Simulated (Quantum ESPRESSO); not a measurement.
# The (100) face of bcc K (6-atom slab): surface electronic structure, part 2 of 7

How far below the vacuum do the levels of the (100) face of bcc K (6-atom slab) lie, and where along the normal do they sit?

Quantum ESPRESSO 7.5; DFT, PBEsol, plane waves, ultrasoft GBRV pseudopotentials, scalar-relativistic.

So far. Step 2 (The crystal that the slab is cut from): The run ends at a pressure of -0.55 GPa.

## (3) Relaxation

System of this step: K. The cell holds 6 atoms: 6 K. Its edges and angles: a = 5.225 Å, b = 5.225 Å, c = 26.062 Å, α = 90.0°, β = 90.0°, γ = 90.0°. It derives from K. How the cell was made: stoichiometric; both faces alike. Regions: L1, 1 atom (1 K); L2, 1 atom (1 K); L3, 1 atom (1 K); rest, 3 atoms (3 K). Vacuum lies along c.

Levels and vacuum steps follow bond lengths, so the atoms are relaxed first. 2 atoms are held to stand for the bulk.

The input, relax.in:

```
&control
  calculation = 'relax'
  prefix = 'pes'
  outdir = './tmp'
  pseudo_dir = './pp'
  tprnfor = .true.
  nstep = 45
  forc_conv_thr = 0.00117
/
&system
  ibrav = 0
  nat = 6
  ntyp = 1
  ecutwfc = 40.0
  ecutrho = 200.0
  occupations = 'smearing'
  nbnd = 35
  smearing = 'fd'
  degauss = 0.00367
/
&electrons
  conv_thr = 3.6e-08
  mixing_beta = 0.3
  electron_maxstep = 120
  mixing_mode = 'local-TF'
/
&ions
/
ATOMIC_SPECIES
K 39.0983 k_pbesol_v1.4.uspp.F.UPF
CELL_PARAMETERS angstrom
 5.225000000 0.000000000 0.000000000
 0.000000000 5.225000000 0.000000000
 0.000000000 0.000000000 26.062500000
ATOMIC_POSITIONS crystal
K 1.000000000 1.000000000 0.750599520
K 0.500000000 0.500000000 0.650359712
K 1.000000000 1.000000000 0.550119904 0 0 0
K 0.500000000 0.500000000 0.449880096 0 0 0
K 1.000000000 1.000000000 0.349640288
K 0.500000000 0.500000000 0.249400480
K_POINTS automatic
6 6 1 0 0 0
```

On the command line:

```
> OMP_NUM_THREADS=1 mpirun -n 4 pw.x -nk 4 -in relax.in > relax.out
```

Log:

```text
[banner, memory and clock lines left out]
Program PWSCF v.7.5 starts

          URL

     Message from routine setup:
     using ibrav=0 with symmetry is DISCOURAGED, use correct ibrav instead

     G-vector sticks info

     bravais-lattice index     =            0
     lattice parameter (alat)  =       9.8738  a.u.
     unit-cell volume          =    4801.5921 (a.u.)^3
     number of atoms/cell      =            6
     number of atomic types    =            1
     number of electrons       =        54.00
     number of Kohn-Sham states=           35
     kinetic-energy cutoff     =      40.0000  Ry
     charge density cutoff     =     200.0000  Ry
     scf convergence threshold =      3.6E-08
     mixing beta               =       0.3000
     number of iterations used =            8  local-TF  mixing
     energy convergence thresh.=      1.0E-04
     force convergence thresh. =      1.2E-03
     Exchange-correlation= SLA  PW   PSX  PSC
                           (   1   4  10   8   0   0   0)
     nstep                     =           45

     celldm(1)=   9.873819  celldm(2)=   0.000000  celldm(3)=   0.000000
     celldm(4)=   0.000000  celldm(5)=   0.000000  celldm(6)=   0.000000

     crystal axes: (cart. coord. in units of alat)
               a(1) = (   1.000000   0.000000   0.000000 )
               a(2) = (   0.000000   1.000000   0.000000 )
               a(3) = (   0.000000   0.000000   4.988038 )

     reciprocal axes: (cart. coord. in units 2 pi/alat)
               b(1) = (  1.000000  0.000000  0.000000 )
               b(2) = (  0.000000  1.000000  0.000000 )
               b(3) = (  0.000000  0.000000  0.200480 )

     PseudoPot. # 1 for K  read from file:
     ./pp/k_pbesol_v1.4.uspp.F.UPF
     Pseudo is Ultrasoft + core correction, Zval =  9.0
     Generated by new atomic code, or converted to UPF format
     Using radial grid of  841 points,  6 beta functions with:
                l(1) =   0
                l(2) =   0
                l(3) =   1
                l(4) =   1
                l(5) =   2
                l(6) =   2
     Q(r) pseudized with  6 coefficients,  rinner =    1.500   1.500   1.500
                                                       1.500   1.500

     atomic species   valence    mass     pseudopotential
     K                 9.00    39.09830     K ( 1.00)

     16 Sym. Ops., with inversion, found ( 8 have fractional translation)

   Cartesian axes

     site n.     atom                  positions (alat units)
         1        K      tau(   1) = (   1.0000000   1.0000000   3.7440191  )
         2        K      tau(   2) = (   0.5000000   0.5000000   3.2440191  )
         3        K      tau(   3) = (   1.0000000   1.0000000   2.7440191  )
         4        K      tau(   4) = (   0.5000000   0.5000000   2.2440191  )
         5        K      tau(   5) = (   1.0000000   1.0000000   1.7440191  )
         6        K      tau(   6) = (   0.5000000   0.5000000   1.2440191  )

     number of k points=    10  Fermi-Dirac smearing, width (Ry)=  0.0037
                       cart. coord. in units 2pi/alat
        k(    1) = (   0.0000000   0.0000000   0.0000000), wk =   0.0555556
        k(    2) = (   0.0000000   0.1666667   0.0000000), wk =   0.2222222
        k(    3) = (   0.0000000   0.3333333   0.0000000), wk =   0.2222222
        k(    4) = (   0.0000000  -0.5000000   0.0000000), wk =   0.1111111
        k(    5) = (   0.1666667   0.1666667   0.0000000), wk =   0.2222222
        k(    6) = (   0.1666667   0.3333333   0.0000000), wk =   0.4444444
        k(    7) = (   0.1666667  -0.5000000   0.0000000), wk =   0.2222222
        k(    8) = (   0.3333333   0.3333333   0.0000000), wk =   0.2222222
        k(    9) = (   0.3333333  -0.5000000   0.0000000), wk =   0.2222222
        k(   10) = (  -0.5000000  -0.5000000   0.0000000), wk =   0.0555556

     Dense  grid:   229345 G-vectors     FFT dimensions: (  48,  48, 225)

     Smooth grid:   164035 G-vectors     FFT dimensions: (  40,  40, 200)

     Initial potential from superposition of free atoms

     starting charge      50.9780, renormalised to      54.0000

     negative rho (up, down):  1.802E-04 0.000E+00
     Starting wfcs are   48 randomized atomic wfcs

     per-process dynamical memory:   173.1 Mb

     Self-consistent Calculation

     iteration #  1     ecut=    40.00 Ry     beta= 0.30
     Davidson diagonalization with overlap
     ethr =  1.00E-02,  avg # of iterations =  4.9

     negative rho (up, down):  3.152E-03 0.000E+00

     total energy              =    -341.87147029 Ry
     estimated scf accuracy    <       1.18637047 Ry

     iteration #  2     ecut=    40.00 Ry     beta= 0.30
     Davidson diagonalization with overlap
     ethr =  2.20E-03,  avg # of iterations =  1.2

     negative rho (up, down):  4.510E-02 0.000E+00

     total energy              =    -341.19644374 Ry
     estimated scf accuracy    <       0.90651233 Ry

     iteration #  3     ecut=    40.00 Ry     beta= 0.30
     Davidson diagonalization with overlap
     ethr =  1.68E-03,  avg # of iterations =  2.0

     negative rho (up, down):  6.081E-02 0.000E+00

     total energy              =    -341.87569144 Ry
     estimated scf accuracy    <       0.26288706 Ry

     iteration #  4     ecut=    40.00 Ry     beta= 0.30
     Davidson diagonalization with overlap
     ethr =  4.87E-04,  avg # of iterations =  5.9

     negative rho (up, down):  6.076E-02 0.000E+00

     total energy              =    -341.75539898 Ry
     estimated scf accuracy    <       1.07165736 Ry

     iteration #  5     ecut=    40.00 Ry     beta= 0.30
     Davidson diagonalization with overlap
     ethr =  4.87E-04,  avg # of iterations =  1.3

     negative rho (up, down):  9.884E-02 0.000E+00

     total energy              =    -341.33205568 Ry
     estimated scf accuracy    <       0.71808439 Ry

     iteration #  6     ecut=    40.00 Ry     beta= 0.30
     Davidson diagonalization with overlap
     ethr =  4.87E-04,  avg # of iterations =  4.5

     negative rho (up, down):  8.658E-02 0.000E+00

     total energy              =    -341.48860769 Ry
     estimated scf accuracy    <       0.65430480 Ry

     iteration #  7     ecut=    40.00 Ry     beta= 0.30
     Davidson diagonalization with overlap
     ethr =  4.87E-04,  avg # of iterations =  1.5

     negative rho (up, down):  8.797E-02 0.000E+00

     total energy              =    -341.52726281 Ry
     estimated scf accuracy    <       0.18008319 Ry

     iteration #  8     ecut=    40.00 Ry     beta= 0.30
     Davidson diagonalization with overlap
[...]
total energy              =    -341.52447169 Ry
     estimated scf accuracy    <       0.02017724 Ry

     iteration # 16     ecut=    40.00 Ry     beta= 0.30
     Davidson diagonalization with overlap
     ethr =  1.40E-05,  avg # of iterations =  6.1

[...]
total energy              =    -341.47290473 Ry
     estimated scf accuracy    <       0.09874953 Ry

[...]
total energy              =    -341.48528219 Ry
[...]
iteration # 29     ecut=    40.00 Ry     beta= 0.30
     Davidson diagonalization with overlap
     ethr =  2.70E-10,  avg # of iterations =  5.3

[...]
total energy              =    -341.48528221 Ry
     estimated scf accuracy    <       0.00000034 Ry

     iteration # 30     ecut=    40.00 Ry     beta= 0.30
     Davidson diagonalization with overlap
     ethr =  2.70E-10,  avg # of iterations =  1.6

     negative rho (up, down):  4.037E-07 0.000E+00

     total energy              =    -341.48528218 Ry
     estimated scf accuracy    <       0.00000018 Ry

     iteration # 31     ecut=    40.00 Ry     beta= 0.30
     Davidson diagonalization with overlap
     ethr =  2.70E-10,  avg # of iterations =  1.2

     negative rho (up, down):  2.336E-07 0.000E+00

     total energy              =    -341.48528218 Ry
     estimated scf accuracy    <       0.00000011 Ry

     iteration # 32     ecut=    40.00 Ry     beta= 0.30
     Davidson diagonalization with overlap
     ethr =  2.10E-10,  avg # of iterations =  3.0

     negative rho (up, down):  1.288E-07 0.000E+00

     total energy              =    -341.48528213 Ry
     estimated scf accuracy    <       0.00000011 Ry

     iteration # 33     ecut=    40.00 Ry     beta= 0.30
     Davidson diagonalization with overlap
     ethr =  2.06E-10,  avg # of iterations =  2.5

     negative rho (up, down):  2.149E-07 0.000E+00

     total energy              =    -341.48528220 Ry
     estimated scf accuracy    <       0.00000006 Ry

     iteration # 34     ecut=    40.00 Ry     beta= 0.30
     Davidson diagonalization with overlap
     ethr =  1.18E-10,  avg # of iterations =  1.4

     negative rho (up, down):  4.351E-07 0.000E+00

     total energy              =    -341.48528214 Ry
     estimated scf accuracy    <       0.00000009 Ry

     iteration # 35     ecut=    40.00 Ry     beta= 0.30
     Davidson diagonalization with overlap
     ethr =  1.18E-10,  avg # of iterations =  3.4

     negative rho (up, down):  3.285E-07 0.000E+00

     total energy              =    -341.48528212 Ry
     estimated scf accuracy    <       0.00000006 Ry

     iteration # 36     ecut=    40.00 Ry     beta= 0.30
     Davidson diagonalization with overlap
     ethr =  1.12E-10,  avg # of iterations =  1.7

     negative rho (up, down):  1.841E-07 0.000E+00

     End of self-consistent calculation

          k = 0.0000 0.0000 0.0000 ( 20387 PWs)   bands (ev):

   -32.0539 -32.0539 -31.7034 -31.6990 -31.6582 -31.6582 -15.5973 -15.5969
   -15.5713 -15.5713 -15.5713 -15.5713 -15.2542 -15.2496 -15.2496 -15.2336
   -15.2247 -15.2247 -15.1986 -15.1926 -15.1853 -15.1853 -15.1839 -15.1839
    -1.7892  -1.4243  -0.8633  -0.1458   0.5738   1.2888   1.8075   2.0482
     2.1822   2.3350   2.9897

          k = 0.0000 0.1667 0.0000 ( 20460 PWs)   bands (ev):

   -32.0538 -32.0538 -31.7030 -31.6992 -31.6582 -31.6582 -15.5971 -15.5970
   -15.5744 -15.5744 -15.5711 -15.5711 -15.2563 -15.2562 -15.2472 -15.2311
   -15.2283 -15.2251 -15.1953 -15.1941 -15.1871 -15.1860 -15.1856 -15.1849
    -1.6143  -1.2541  -0.7007   0.0074   0.7156   1.4023   1.6774   1.8902
     1.9986   2.2977   2.3650

          k = 0.0000 0.3333 0.0000 ( 20510 PWs)   bands (ev):

   -32.0537 -32.0537 -31.7020 -31.6999 -31.6581 -31.6581 -15.5968 -15.5966
   -15.5804 -15.5803 -15.5706 -15.5705 -15.2648 -15.2624 -15.2406 -15.2312
   -15.2309 -15.2271 -15.1941 -15.1926 -15.1912 -15.1880 -15.1874 -15.1871
    -1.1050  -0.7591  -0.2292   0.4474   0.6853   0.9829   1.1270   1.4443
     1.8020   2.0355   2.3482

          k = 0.0000-0.5000 0.0000 ( 20500 PWs)   bands (ev):

   -32.0536 -32.0536 -31.7008 -31.7008 -31.6581 -31.6581 -15.5965 -15.5965
   -15.5832 -15.5832 -15.5702 -15.5702 -15.2671 -15.2671 -15.2325 -15.2325
   -15.2320 -15.2320 -15.1936 -15.1936 -15.1900 -15.1900 -15.1882 -15.1882
    -0.3083  -0.3083   0.0151   0.0151   0.4984   0.4984   1.1669   1.1669
     1.7789   1.7789   2.3914

          k = 0.1667 0.1667 0.0000 ( 20474 PWs)   bands (ev):

[...]
2.0418   2.0951   2.2860

          k = 0.1667 0.3333 0.0000 ( 20546 PWs)   bands (ev):

[...]
1.8663   2.1320   2.3106

          k = 0.1667-0.5000 0.0000 ( 20556 PWs)   bands (ev):

[...]
1.8857   1.8857   2.4131

          k = 0.3333 0.3333 0.0000 ( 20522 PWs)   bands (ev):

[...]
1.7824   1.8043   2.1127

          k = 0.3333-0.5000 0.0000 ( 20526 PWs)   bands (ev):

   -32.0535 -32.0535 -31.7007 -31.7007 -31.6579 -31.6579 -15.5952 -15.5952
   -15.5823 -15.5823 -15.5790 -15.5790 -15.2658 -15.2658 -15.2447 -15.2447
   -15.2272 -15.2272 -15.1984 -15.1984 -15.1922 -15.1922 -15.1893 -15.1893
     0.2797   0.2797   0.5995   0.5995   1.0751   1.0751   1.6516   1.6517
     1.7907   1.7911   1.9673

          k =-0.5000-0.5000 0.0000 ( 20548 PWs)   bands (ev):

   -32.0534 -32.0534 -31.7006 -31.7006 -31.6578 -31.6578 -15.5948 -15.5948
   -15.5821 -15.5821 -15.5821 -15.5821 -15.2686 -15.2686 -15.2368 -15.2368
   -15.2351 -15.2351 -15.1989 -15.1989 -15.1938 -15.1938 -15.1894 -15.1894
     0.8604   0.8605   1.0560   1.0560   1.2285   1.2288   1.2648   1.2648
     1.6117   1.6117   1.6930

     the Fermi energy is     0.2864 ev

!    total energy              =    -341.48528214 Ry
     estimated scf accuracy    <       0.00000003 Ry
     smearing contrib. (-TS)   =      -0.00243417 Ry
     internal energy E=F+TS    =    -341.48284797 Ry

     The total energy is F=E-TS. E is the sum of the following terms:
     one-electron contribution =    -731.20915020 Ry
     hartree contribution      =     364.46062355 Ry
     xc contribution           =     -52.96143493 Ry
     ewald contribution        =      78.22711361 Ry

     convergence has been achieved in  36 iterations

     negative rho (up, down):  1.841E-07 0.000E+00

     Forces acting on atoms (cartesian axes, Ry/au):

     atom    1 type  1   force =     0.00000000    0.00000000    0.00043390
     atom    2 type  1   force =     0.00000000    0.00000000   -0.00066682
     atom    3 type  1   force =     0.00000000    0.00000000    0.00070585
     atom    4 type  1   force =     0.00000000    0.00000000   -0.00070585
     atom    5 type  1   force =     0.00000000    0.00000000    0.00066682
     atom    6 type  1   force =     0.00000000    0.00000000   -0.00043390

     Total force =     0.001125     Total SCF correction =     0.000459
     SCF correction compared to forces is large: reduce conv_thr to get better values

     BFGS Geometry Optimization
     Energy error            =      1.3E-06 Ry
     Gradient error          =      6.7E-04 Ry/Bohr

     bfgs converged in   1 scf cycles and   0 bfgs steps
     (criteria: energy <  1.0E-04 Ry, force <  1.2E-03 Ry/Bohr)

     End of BFGS Geometry Optimization

     Final energy             =    -341.4852821391 Ry
Begin final coordinates

ATOMIC_POSITIONS (crystal)
K                1.0000000000        1.0000000000        0.7505995200
K                0.5000000000        0.5000000000        0.6503597120
K                1.0000000000        1.0000000000        0.5501199040    0   0   0
K                0.5000000000        0.5000000000        0.4498800960    0   0   0
K                1.0000000000        1.0000000000        0.3496402880
K                0.5000000000        0.5000000000        0.2494004800
End final coordinates

     XML data file, charge density, pseudopotentials, collected wavefunctions

                                        0.00s GPU  (     574 calls)
```

Wall time 2.1 min (4 MPI ranks of Intel Xeon 6975P-C (Granite Rapids), shared host); 8.5 min of CPU time.

No atom moved by 0.005 Å in the relaxation.

This step gave:

```
free energy  : -4646.1440 eV
Fermi energy : 0.2864 eV
```

(Part 2 of 7 ends here.)

[Logs are printed without paths, hosts, clocks, repeated set-up lines and the standing remarks that a program may print on its own settings, such as how far it seeks lower states.]

[Hosts, paths, dates, database ids (printed as entryN), source tags and the programs' standing remarks are cut or masked in the printed files.]

[Maps of the electrostatic potential energy from the unnamed code leave out the sawtooth potential of an applied field or a dipole correction, so their vacuum need not be flat; work functions include it.]
